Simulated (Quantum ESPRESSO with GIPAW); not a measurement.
# ZrP2H2O6: NMR parameters from first principles, part 2 of 2

Aim: the magnetic shielding of every site in ZrP2H2O6.

Quantum ESPRESSO with GIPAW; PBEsol.

So far. Step 2 (The SCF step): It converged in 40 cycles to an estimated accuracy of 3e-11 Ry, on 10 irreducible k-points.

### Step 3. Magnetic response (continued)

Level of this step: DFT, PBEsol, plane-wave PAW (pslibrary 1.0.0 recipes), scalar-relativistic, GIPAW shieldings (Quantum ESPRESSO with GIPAW).

The f-sum rule is met to 0.013 of 60.5 (0.02 %). Converged shieldings require that this miss be small, but a small miss does not prove them. gipaw.x warns that with these symmetry operations the susceptibility and the shape term are unreliable; the other terms are not touched.

From the symmetric part of each tensor, with principal values σ11 ≤ σ22 ≤ σ33: σ_iso is their mean, the span is σ33 − σ11 and the skew 3(σ_iso − σ22)/span. (gipaw.x prints an anisotropy in another convention.)

```tsv
site	atom no.	atoms in cell	σ_iso (ppm)	span (ppm)	skew
Zr	1	1	1906	113	-1.00
P	2	2	295.5	107.2	-1.00
O	4	6	54.9	238.5	0.83
H	10	2	17.08	4.36	1.00
```

The macroscopic shape term is switched off. For a spherical sample the valence susceptibility of this run would add about 5 ppm to every site, a rough estimate, since the susceptibility converges slowly and lacks part of the PAW terms, above all in hexagonal and trigonal cells. Differences within the crystal don't depend on it, but shieldings of different compounds can't be compared to better than a few ppm without it.

An axis of order three or more runs through Zr, P and H, so two principal values coincide and the skew is ±1. In this run the largest span is that of O (site symmetry 1), with principal values -31.5, -10.8 and 207.0 ppm.

How the isotropic values are made up (ppm). The core part is that of the free atom's core; bare is the current of the smooth valence states; the last two are what the PAW spheres add to the diamagnetic and the paramagnetic current:

```tsv
site	core	bare	reconstruction, dia	reconstruction, para
Zr	3666.7	0.6	-27.6	-1734.1
P	907.9	-37.2	-2.1	-573.1
O	270.5	14.7	18.0	-248.3
H	0.0	16.1	1.0	0.0
```

17O and 91Zr also have a quadrupolar coupling here. It is not given: on PAW files the efg job of this gipaw.x leaves out the augmentation charge of neighbouring atoms and can miss by tens of per cent.

### Step 4. NMR parameters by site

Spectra are read against a reference compound, and shifts rise as shieldings fall. A slope other than one corrects for the functional's tendency to overstate or understate differences of shielding. For ¹H and ⁷Li, with little paramagnetic shielding, slope and scatter come mostly from geometry, vibration and the shape term.

To turn shieldings into shifts, lines fitted to measured solids are used. 1H: δ = (29.71 − σ) / 1.204, zero at TMS, fitted to 11 measured values, from Ca(BH4)2, Ca(OH)2, CsH2PO4, LiBH4, LiH, MgH2, NaH, NaOH and NH4H2PO4, with a scatter of 0.61 ppm r.m.s., with σ taken with the shape term of a sphere (4.9 ppm here). Kinds of site that fitted badly were split off after the misses were seen, so the scatter is that of the points kept.

Covalently bonded atoms count as neighbours within 1.18 times the sum of their radii. Otherwise a cation's neighbours lie within 1.2 times its shortest bond (1.3 for large cations, each anion's radius taken off where they differ), and an anion's are the cations that count it.

```tsv
site	atom no.	atoms in cell	surroundings	bonds (Å)	δ_iso (ppm)
Zr	1	1	ZrO6	2.074	-
P	2	2	PO3H	1.41 to 1.54	-
O	4	6	non-bridging on P	1.54 to 2.07	-
H	10	2	bound to P	1.409	6.40
```

Simulated spectrum, 1H MAS at 100 kHz, 9.4 T (400.2 MHz), lines broadened by 0.5 ppm; rigid lattice, with dipolar and J couplings left out: a single narrow line at 6.40 ppm.

Simulated spectrum: 31P MAS at 15 kHz, 9.4 T (162.2 MHz), lines broadened by 1.2 ppm; the axis counts ppm from the isotropic position of P, as −Δσ; rigid lattice, with dipolar and J couplings left out. Its lines over 1.5 % of the strongest:

```tsv
offset (ppm)	area
92.5	0.04
0.0	1.00
-92.5	0.05
```

Spinning sidebands lie 92.5 ppm apart.

### Step 5. Other settings and structures

Each row names what was changed: another mesh tests the sampling of the zone; another file of one element tests how much hangs on the way the file is built.

Changes of σ_iso (ppm) against the run above (PBEsol, cutoffs 55 and 330 Ry, mesh 4×4×3, 45 min). Times are CPU times of pw.x and gipaw.x together, on 4 MPI ranks of Arm Neoverse V1, shared host; on a shared host they are rough.

```tsv
run	CPU time	f-sum miss	Zr	P	O	H
mesh 5×5×4	86 min	0.0041	+0.3	+0.2	-0.1	+0.01
file P.pbesol-nl-kjpaw	40 min	0.013	-0.0	+5.1	+0.5	-0.04
```

The largest move is +5.1 ppm, on P, from file P.pbesol-nl-kjpaw.

### Step 6. Summary of results

| Quantity | Value |
| --- | --- |
| 1H shift | 6.40 ppm |
| 31P shielding without shape term | 295.5 ppm |
| 17O shielding without shape term | 54.9 ppm |
| 91Zr shielding without shape term | 1906 ppm |

In words: 1H has one site (bound to P), with isotropic shift 6.40 ppm. Going to mesh 5×5×4 changes no isotropic shielding by more than 0.26 ppm, so the main run is converged in that respect. A higher cutoff was not carried through on these files. The scalar-relativistic files are used with non-relativistic response operators, which weighs most on the heavy atoms' own shieldings. Hydrogen's values are less sure: spans of ¹H carry errors of some ppm on PAW files, the bulk susceptibility matters on its narrow scale, and it is treated as a fixed classical nucleus at 0 K. This build of gipaw.x prints that it is not audited and that its numbers are no references by themselves. It also reports spline_ps as false although the input sets it; why was not traced. The sphere term behind these shifts is unreliable in hexagonal and trigonal cells, by up to a few ppm. pw.x warned of eigenvalues not converged in some cycles of 2 ground-state runs, which then met the threshold.

[Banner, clock, file and message-heading lines were taken out of the pw.x and gipaw.x logs.]

[Logs are printed without paths, hosts, clocks, repeated set-up lines and the standing remarks that a program may print on its own settings, such as how far it seeks lower states.]

[Hosts, paths, dates, database ids (printed as entryN), source tags and the programs' standing remarks are cut or masked in the printed files.]

[Where no reference line passes its bar on scatter, no shift is given, so a measured shift of this compound may stand uncompared.]

[This study's Quantum ESPRESSO runs used a patched development version (8.0dev).]
